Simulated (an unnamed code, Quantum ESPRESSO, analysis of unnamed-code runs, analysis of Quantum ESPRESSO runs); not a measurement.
# Reproducing a measured charge-transition level: Mn on a Ga site in GaAs (Quantum ESPRESSO)

Subject: Mn on a Ga site in GaAs. Wanted: its charge-transition level, in one set-up (QE: PBE, GBRV 1.5 PBE, 32-site cell, PBE lattice, k: the single point 1/4 1/4 1/4 then 2x2x2 shifted, start relaxed with the unnamed code). The model is a cell of 32 host atoms with 1 Ga taken out and 1 Mn put in. The level is the Fermi energy at which two charge states have equal formation energy, after a correction for the images of the charge. Other potentials or another program check that the number doesn't hang on one set of files.

**The experiment.** (0/-1) level above the valence-band top, printed as 110 meV: 0.11 eV, by optical absorption (“Ellipsometric study of the Electronic Structure of GaMnAs and LT-GaAs”, 2004, arxiv:cond-mat/0404304).

Calculated with Quantum ESPRESSO 7.5; Quantum ESPRESSO plane-wave DFT, PBE, GBRV 1.5 PBE potentials; relaxation of all atoms of a defect supercell.

## (1) Starting point

The cell holds 32 atoms: 15 Ga, 1 Mn and 16 As. Cell: a = 9.937 Å, b = 9.937 Å, c = 9.937 Å, α = 109.5°, β = 109.5°, γ = 109.5°. It derives from GaAs (space group F-43m). Nearest the centre at fractional (0.250, 0.500, 0.250): Mn7 at 0.01 Å, As23 at 2.45 Å, As19 at 2.45 Å, As28 at 2.46 Å, As22 at 2.47 Å, Ga8 at 4.01 Å, Ga9 at 4.02 Å, Ga14 at 4.02 Å.

The host's primitive cell comes from a first run (Quantum ESPRESSO plane-wave DFT, PBE, GBRV 1.5 PBE potentials; relaxation of cell and atoms of a defect-free cell): vectors of 4.057, 4.057 and 4.057 Å. That is 23.60 Å³ an atom, 4.5 % over the diffraction cell's volume. The supercell is built on it.

The start below was first relaxed with the unnamed code (plane-wave PAW DFT, PBE; 53 s).

## (2) Relaxation, charge 0

Every later number rests on the structure around the defect, so the atoms are relaxed at the host's lattice first.

The input, pw.in:

```
&CONTROL
  calculation = 'relax'
  prefix = 'pwscf'
  outdir = './tmp'
  pseudo_dir = './pseudo'
  tprnfor = .true.
  disk_io = 'low'
  nstep = 70
  forc_conv_thr = 0.00078
  etot_conv_thr = 0.0001
/
&SYSTEM
  ibrav = 0
  nat = 32
  ntyp = 3
  ecutwfc = 45
  ecutrho = 360
  nbnd = 196
  occupations = 'smearing'
  smearing = 'fd'
  degauss = 0.00073499
  nspin = 2
  starting_magnetization(1) = 0.0263
  starting_magnetization(2) = 0.0333
  starting_magnetization(3) = 0.1
  tot_magnetization = 4
  nosym = .true.
/
&ELECTRONS
  conv_thr = 3d-08
  electron_maxstep = 100
  mixing_beta = 0.3
/
&IONS
  ion_dynamics = 'bfgs'
/
ATOMIC_SPECIES
Ga    69.7230 ga_pbe_v1.4.uspp.F.UPF
Mn    54.9380 mn_pbe_v1.5.uspp.F.UPF
As    74.9216 as_pbe_v1.uspp.F.UPF
CELL_PARAMETERS angstrom
  -5.7369015769    5.7369015769   -5.7369015769
   5.7369015769    5.7369015769    5.7369015769
   5.7369015769   -5.7369015769   -5.7369015769
ATOMIC_POSITIONS crystal
Ga     0.0045494566    0.0033686111    0.0020753611
Ga    -0.0019518424    0.2472307855    0.7434761967
Ga     0.0030320746    0.5018765523    0.4989421229
Ga    -0.0043516578    0.7518867807    0.2504195205
Ga     0.2500900775   -0.0007517045    0.7503738830
Ga     0.2530074359    0.2519157674    0.4988714379
Mn     0.2500835938    0.4990736922    0.2504967753
Ga     0.2477506162    0.7453428434    0.0004820813
Ga     0.4977049028   -0.0048669892    0.5005964197
Ga     0.5025620823    0.2445794911    0.2504823728
Ga     0.4961040443    0.4967097262    0.0005608342
Ga     0.5052462327    0.7544471925    0.7575399978
Ga     0.7501076079   -0.0007109261    0.2503585761
Ga     0.7544936174    0.2535630101    0.0018852092
Ga     0.7501532354    0.4992835811    0.7504765852
Ga     0.7462518810    0.7468911969    0.5005605846
As    -0.0007988245   -0.0011898521    0.7487124351
As     0.0007882319    0.2497497006    0.4957994325
As     0.0058348150    0.5074291823    0.2502658343
As    -0.0005506647    0.7503173185    0.0006887788
As     0.2491204400    0.0000631308    0.5000941690
As     0.2580201471    0.2547013731    0.2502975617
As     0.2421738620    0.4916139138   -0.0017429301
As     0.2514585362    0.7501582841    0.7522344763
As     0.4997644377   -0.0056385239    0.2505850555
As     0.5012439227    0.2485396669    0.0008321796
As     0.5009410726    0.5006696177    0.7522433745
As     0.4945483278    0.7438181419    0.5026318845
As     0.7554961306    0.0045610115    0.0050787621
As     0.7495783320    0.2482910175    0.7485014301
As     0.7509080442    0.4982139800    0.5000521826
As     0.7452381461    0.7488938866    0.2504769693
K_POINTS crystal
1
0.25 0.25 0.25 1.0
```

Run with:

```console
$ OMP_NUM_THREADS=1 mpirun -n 8 pw.x -in pw.in > pw.out
```

Output:

```text
This program is part of the open-source Quantum ESPRESSO suite
     for quantum simulation of materials; please cite
         "P. Giannozzi et al., J. Phys.:Condens. Matter 21 395502 (2009);
         "P. Giannozzi et al., J. Phys.:Condens. Matter 29 465901 (2017);
         "P. Giannozzi et al., J. Chem. Phys. 152 154105 (2020);
          URL
     in publications or presentations arising from this work. More details at

     Subspace diagonalization in iterative solution of the eigenvalue problem:
     one sub-group per band group will be used
     scalapack distributed-memory algorithm (size of sub-group:  2*  2 procs)

     --------------------
     sticks:   dense  smooth     PW     G-vecs:    dense   smooth      PW
     Min        1190     595    159                73544    25977    3611
     Max        1191     596    160                73546    25978    3614
     Sum        9525    4763   1273               588361   207819   28897

     Using Slab Decomposition

     bravais-lattice index     =            0
     lattice parameter (alat)  =      18.7775  a.u.
     unit-cell volume          =    5096.6967 (a.u.)^3
     number of atoms/cell      =           32
     number of atomic types    =            3
     number of electrons       =       380.00 (up: 192.00, down: 188.00)
     number of Kohn-Sham states=          196
     kinetic-energy cutoff     =      45.0000  Ry
     charge density cutoff     =     360.0000  Ry
     scf convergence threshold =      3.0E-08
     mixing beta               =       0.3000
     number of iterations used =            8  plain     mixing
     energy convergence thresh.=      1.0E-04
     force convergence thresh. =      7.8E-04
     Exchange-correlation= SLA  PW   PBE  PBE
                           (   1   4   3   4   0   0   0)
     nstep                     =           70

     celldm(1)=  18.777462  celldm(2)=   0.000000  celldm(3)=   0.000000
     celldm(4)=   0.000000  celldm(5)=   0.000000  celldm(6)=   0.000000

     crystal axes: (cart. coord. in units of alat)
               a(1) = (  -0.577350   0.577350  -0.577350 )
               a(2) = (   0.577350   0.577350   0.577350 )
               a(3) = (   0.577350  -0.577350  -0.577350 )

     reciprocal axes: (cart. coord. in units 2 pi/alat)
               b(1) = (  0.000000  0.866025 -0.866025 )
               b(2) = (  0.866025  0.866025 -0.000000 )
               b(3) = (  0.866025  0.000000 -0.866025 )

     PseudoPot. # 1 for Ga read from file:
     ga_pbe_v1.4.uspp.F.UPF
     Pseudo is Ultrasoft + core correction, Zval = 19.0
     Generated by new atomic code, or converted to UPF format
     Using radial grid of  871 points,  6 beta functions with:
                l(1) =   0
                l(2) =   0
                l(3) =   1
                l(4) =   1
                l(5) =   2
                l(6) =   2
     Q(r) pseudized with  8 coefficients,  rinner =    1.250   1.250   1.250
                                                       1.250   1.250

     PseudoPot. # 2 for Mn read from file:
     mn_pbe_v1.5.uspp.F.UPF
     Pseudo is Ultrasoft + core correction, Zval = 15.0
     Generated by new atomic code, or converted to UPF format
     Using radial grid of  859 points,  6 beta functions with:
                l(1) =   0
                l(2) =   0
                l(3) =   1
                l(4) =   1
                l(5) =   2
                l(6) =   2
     Q(r) pseudized with  8 coefficients,  rinner =    0.950   0.950   0.950
                                                       0.950   0.950

     PseudoPot. # 3 for As read from file:
     as_pbe_v1.uspp.F.UPF
     Pseudo is Ultrasoft + core correction, Zval =  5.0
     Generated by new atomic code, or converted to UPF format
     Using radial grid of  875 points,  6 beta functions with:
                l(1) =   0
                l(2) =   0
                l(3) =   1
                l(4) =   1
                l(5) =   2
                l(6) =   2
     Q(r) pseudized with  8 coefficients,  rinner =    1.300   1.300   1.300
                                                       1.300   1.300

     atomic species   valence    mass     pseudopotential
     Ga               19.00    69.72300     Ga( 1.00)
     Mn               15.00    54.93800     Mn( 1.00)
     As                5.00    74.92160     As( 1.00)

     Starting magnetic structure
     atomic species   magnetization
     Ga              0.026
     Mn              0.033
     As              0.100

     No symmetry found

   Cartesian axes

     site n.     atom                  positions (alat units)
         1        Ga     tau(   1) = (   0.0005164   0.0033733  -0.0018800  )
         2        Ga     tau(   2) = (   0.5731118  -0.2876343  -0.2853805  )
         3        Ga     tau(   3) = (   0.5760724   0.0034448  -0.0000564  )
         4        Ga     tau(   4) = (   0.5811942   0.2870098   0.2920347  )
         5        Ga     tau(   5) = (   0.2884050  -0.2892730  -0.5780521  )
         6        Ga     tau(   6) = (   0.2873933   0.0034940  -0.2886538  )
         7        Mn     tau(   7) = (   0.2883789   0.2879018  -0.0008699  )
         8        Ga     tau(   8) = (   0.2875633   0.5730844   0.2870067  )
         9        Ga     tau(   9) = (  -0.0011405  -0.0044794  -0.5791795  )
        10        Ga     tau(  10) = (  -0.0043303   0.2867463  -0.2935624  )
        11        Ga     tau(  11) = (   0.0006735   0.5728775   0.0000259  )
        12        Ga     tau(  12) = (   0.5812422   0.2899184  -0.2934897  )
        13        Ga     tau(  13) = (  -0.2889407   0.2881198  -0.5780299  )
        14        Ga     tau(  14) = (  -0.2881240   0.5809133  -0.2903008  )
        15        Ga     tau(  15) = (   0.2884482   0.2880748  -0.5781275  )
        16        Ga     tau(  16) = (   0.2893679   0.5730678  -0.2886297  )
        17        As     tau(  17) = (   0.4320436  -0.4334175  -0.4324951  )
        18        As     tau(  18) = (   0.4299879  -0.1416018  -0.1425120  )
        19        As     tau(  19) = (   0.4340867   0.1518421   0.1451046  )
        20        As     tau(  20) = (   0.4339115   0.4324803   0.4331162  )
        21        As     tau(  21) = (   0.1449362  -0.1448633  -0.4325228  )
        22        As     tau(  22) = (   0.1425933   0.1515105  -0.1464255  )
        23        As     tau(  23) = (   0.1430080   0.4246589   0.1450206  )
        24        As     tau(  24) = (   0.7222272   0.1439810  -0.1463783  )
        25        As     tau(  25) = (  -0.1471192   0.1406084  -0.4364699  )
[...]
atom  12 (R=0.102)  charge= 17.0482  magn=  0.0083
     atom  13 (R=0.102)  charge= 17.0551  magn=  0.0024
     atom  14 (R=0.102)  charge= 17.0388  magn=  0.0048
     atom  15 (R=0.102)  charge= 17.0435  magn= -0.0010
     atom  16 (R=0.102)  charge= 17.0388  magn=  0.0047
[...]
atom  25 (R=0.102)  charge=  2.7309  magn=  0.0107
     atom  26 (R=0.102)  charge=  2.7237  magn= -0.0020
     atom  27 (R=0.102)  charge=  2.7235  magn= -0.0021
     atom  28 (R=0.102)  charge=  2.7331  magn= -0.0280
     atom  29 (R=0.102)  charge=  2.7307  magn=  0.0106
     atom  30 (R=0.102)  charge=  2.7245  magn= -0.0013
     atom  31 (R=0.102)  charge=  2.7234  magn= -0.0023
     atom  32 (R=0.102)  charge=  2.7305  magn=  0.0103

     End of self-consistent calculation

 ------ SPIN UP ------------

          k = 0.4330 0.4330-0.4330 ( 25972 PWs)   bands (ev):

   -87.5603 -87.5598 -87.5590 -87.5582 -87.5580 -87.5572 -87.5563 -87.5561
   -87.5557 -87.5554 -87.5554 -87.5550 -87.5545 -87.5542 -87.5540 -87.5537
   -87.5536 -87.5535 -87.5531 -87.5527 -87.5522 -87.5522 -87.5518 -87.5518
   -87.5510 -87.5509 -87.5498 -87.5498 -87.5495 -87.5494 -87.5279 -87.5271
   -87.5266 -87.5263 -87.5256 -87.5253 -87.5246 -87.5245 -87.5225 -87.5220
   -87.5211 -87.5210 -87.5187 -87.5185 -87.5094 -74.3270 -43.0798 -43.0787
   -43.0451  -8.0312  -8.0302  -8.0301  -8.0295  -8.0277  -8.0272  -8.0250
    -8.0249  -8.0240  -8.0109  -8.0075  -8.0073  -7.9855  -7.9794  -7.9777
    -7.9776  -7.9452  -7.9441  -7.9434  -7.9433  -7.9415  -7.9414  -7.9403
    -7.9368  -7.9324  -7.9321  -7.9312  -7.9307  -7.9282  -7.9278  -7.9275
    -7.9254  -7.9213  -7.9212  -7.9193  -7.9191  -7.9180  -7.9151  -7.9150
    -7.9146  -7.9126  -7.9124  -7.9086  -7.9085  -7.9057  -7.8984  -7.8980
    -7.8977  -7.8973  -7.8971  -7.8963  -7.8960  -7.8949  -7.8947  -7.8932
    -7.8916  -7.8907  -7.8892  -7.8890  -7.8876  -7.8874  -7.8854  -7.8854
    -7.8835  -7.8835  -7.8691  -7.8676  -7.8666  -7.8664  -7.8646  -7.8625
    -7.8617  -7.8614  -7.8591  -7.8519  -5.0108  -5.0020  -5.0017  -4.8524
[...]
6.9249   8.0986   8.0990   8.1277

 ------ SPIN DOWN ----------

          k = 0.4330 0.4330-0.4330 ( 25972 PWs)   bands (ev):

[...]
-3.7669  -3.7524  -3.7506  -3.7503  -3.7480  -3.7419  -3.7343  -3.7337
    -3.7109  -3.7102  -3.7020  -3.4951   0.5984   0.6340   0.6362   0.6364
     0.6608   0.6611   0.6654   0.6698   0.6812   0.6814   0.7121   1.9300
     2.6785   2.6996   2.7001   3.3208   3.6408   3.6451   3.6609   3.6786
     3.6790   3.7101   3.7104   3.7247   3.8733   3.8736   3.8817   4.2708
     4.7943   4.8157   4.8258   4.8261   4.8388   4.8531   4.8610   4.8616
     4.8780   4.9377   4.9800   4.9810   5.8509   5.9318   5.9321   6.0767
     6.1152   6.1310   6.1340   6.1347   7.7150   7.7760   8.0521   8.0539
     8.0980   8.2477   8.3223   8.3228

     the spin up/dw Fermi energies are     6.8492    6.9215 ev

!    total energy              =   -7086.26551145 Ry
     estimated scf accuracy    <          7.4E-09 Ry
     smearing contrib. (-TS)   =      -0.00000674 Ry
     internal energy E=F+TS    =   -7086.26550471 Ry

     The total energy is F=E-TS. E is the sum of the following terms:
     one-electron contribution =   -6343.16975178 Ry
     hartree contribution      =    3289.61101767 Ry
     xc contribution           =   -1259.89336857 Ry
     ewald contribution        =   -2772.81340202 Ry

     total magnetization       =     4.00 Bohr mag/cell
     absolute magnetization    =     4.61 Bohr mag/cell

     convergence has been achieved in  25 iterations

     negative rho (up, down):  0.000E+00 6.859E-05

     Forces acting on atoms (cartesian axes, Ry/au):

     atom    1 type  1   force =     0.00004851   -0.00002277    0.00026771
     atom    2 type  1   force =    -0.00021238    0.00004533    0.00009095
     atom    3 type  1   force =     0.00000826    0.00003116    0.00057195
     atom    4 type  1   force =     0.00004633   -0.00023610    0.00011477
     atom    5 type  1   force =     0.00009965    0.00024421   -0.00000397
     atom    6 type  1   force =     0.00008619   -0.00009647    0.00013405
     atom    7 type  2   force =     0.00006194    0.00031455    0.00015477
     atom    8 type  1   force =    -0.00009936   -0.00002298    0.00003953
     atom    9 type  1   force =     0.00015632    0.00016601    0.00023629
     atom   10 type  1   force =     0.00000388   -0.00003408    0.00000419
     atom   11 type  1   force =     0.00008908    0.00004747    0.00049782
     atom   12 type  1   force =    -0.00000328   -0.00019700    0.00004231
     atom   13 type  1   force =     0.00002414    0.00013816   -0.00007718
     atom   14 type  1   force =     0.00025994   -0.00017789    0.00011890
     atom   15 type  1   force =    -0.00004867    0.00007437    0.00023164
     atom   16 type  1   force =     0.00012832   -0.00019471    0.00020396
[...]
atom   25 type  3   force =    -0.00006646    0.00001870    0.00005070
     atom   26 type  3   force =    -0.00038709    0.00003071   -0.00019109
     atom   27 type  3   force =     0.00013991   -0.00008488   -0.00041334
     atom   28 type  3   force =     0.00001024    0.00027381   -0.00064598
     atom   29 type  3   force =     0.00000116   -0.00008847   -0.00002927
     atom   30 type  3   force =     0.00002974   -0.00005669    0.00003868
     atom   31 type  3   force =    -0.00013120    0.00011703   -0.00030995
     atom   32 type  3   force =    -0.00009571    0.00006805   -0.00003259

     Total force =     0.002109     Total SCF correction =     0.000340
     SCF correction compared to forces is large: reduce conv_thr to get better values

     BFGS Geometry Optimization
     Energy error            =      4.4E-06 Ry
     Gradient error          =      6.8E-04 Ry/Bohr

     bfgs converged in   1 scf cycles and   0 bfgs steps
     (criteria: energy <  1.0E-04 Ry, force <  7.8E-04 Ry/Bohr)

     End of BFGS Geometry Optimization

     Final energy             =   -7086.2655114464 Ry
Begin final coordinates

ATOMIC_POSITIONS (crystal)
Ga               0.0045494566        0.0033686111        0.0020753611
Ga              -0.0019518424        0.2472307855        0.7434761967
Ga               0.0030320746        0.5018765523        0.4989421229
Ga              -0.0043516578        0.7518867807        0.2504195205
Ga               0.2500900775       -0.0007517045        0.7503738830
Ga               0.2530074359        0.2519157674        0.4988714379
Mn               0.2500835938        0.4990736922        0.2504967753
Ga               0.2477506162        0.7453428434        0.0004820813
Ga               0.4977049028       -0.0048669892        0.5005964197
Ga               0.5025620823        0.2445794911        0.2504823728
Ga               0.4961040443        0.4967097262        0.0005608342
Ga               0.5052462327        0.7544471925        0.7575399978
Ga               0.7501076079       -0.0007109261        0.2503585761
Ga               0.7544936174        0.2535630101        0.0018852092
Ga               0.7501532354        0.4992835811        0.7504765852
Ga               0.7462518810        0.7468911969        0.5005605846
[...]
As               0.4997644377       -0.0056385239        0.2505850555
As               0.5012439227        0.2485396669        0.0008321796
As               0.5009410726        0.5006696177        0.7522433745
As               0.4945483278        0.7438181419        0.5026318845
As               0.7554961306        0.0045610115        0.0050787621
As               0.7495783320        0.2482910175        0.7485014301
As               0.7509080442        0.4982139800        0.5000521826
As               0.7452381461        0.7488938866        0.2504769693
End final coordinates

=------------------------------------------------------------------------------=
   JOB DONE.
=------------------------------------------------------------------------------=
```

Hardware: 8 MPI ranks of Arm Neoverse V2, shared host.

Hardly anything moved in the relaxation; the energy changed by under 0.2 meV an atom.

Neighbours of Mn7 at the end:

```csv
atom,distance (Å)
As22,2.455
As19,2.455
As28,2.456
As23,2.457
Ga3,4.020
Ga6,4.020
Ga14,4.021
Ga1,4.022
Ga11,4.024
Ga9,4.025
Ga16,4.026
Ga8,4.027
```

Read from the output:

```yaml
total_moment: 4.000 μB
integral_of_the_absolute_spin_density: 4.610 μB
```

(Part 1 of 4 ends here.)

[Logs are printed without paths, hosts, clocks, repeated set-up lines and the standing remarks that a program may print on its own settings, such as how far it seeks lower states.]

[Hosts, paths, dates, database ids (printed as entryN), source tags and the programs' standing remarks are cut or masked in the printed files.]

[For some hosts the program warned that the k-mesh of the response run may be too coarse for force constants and the static dielectric constant; such warnings are not shown here.]
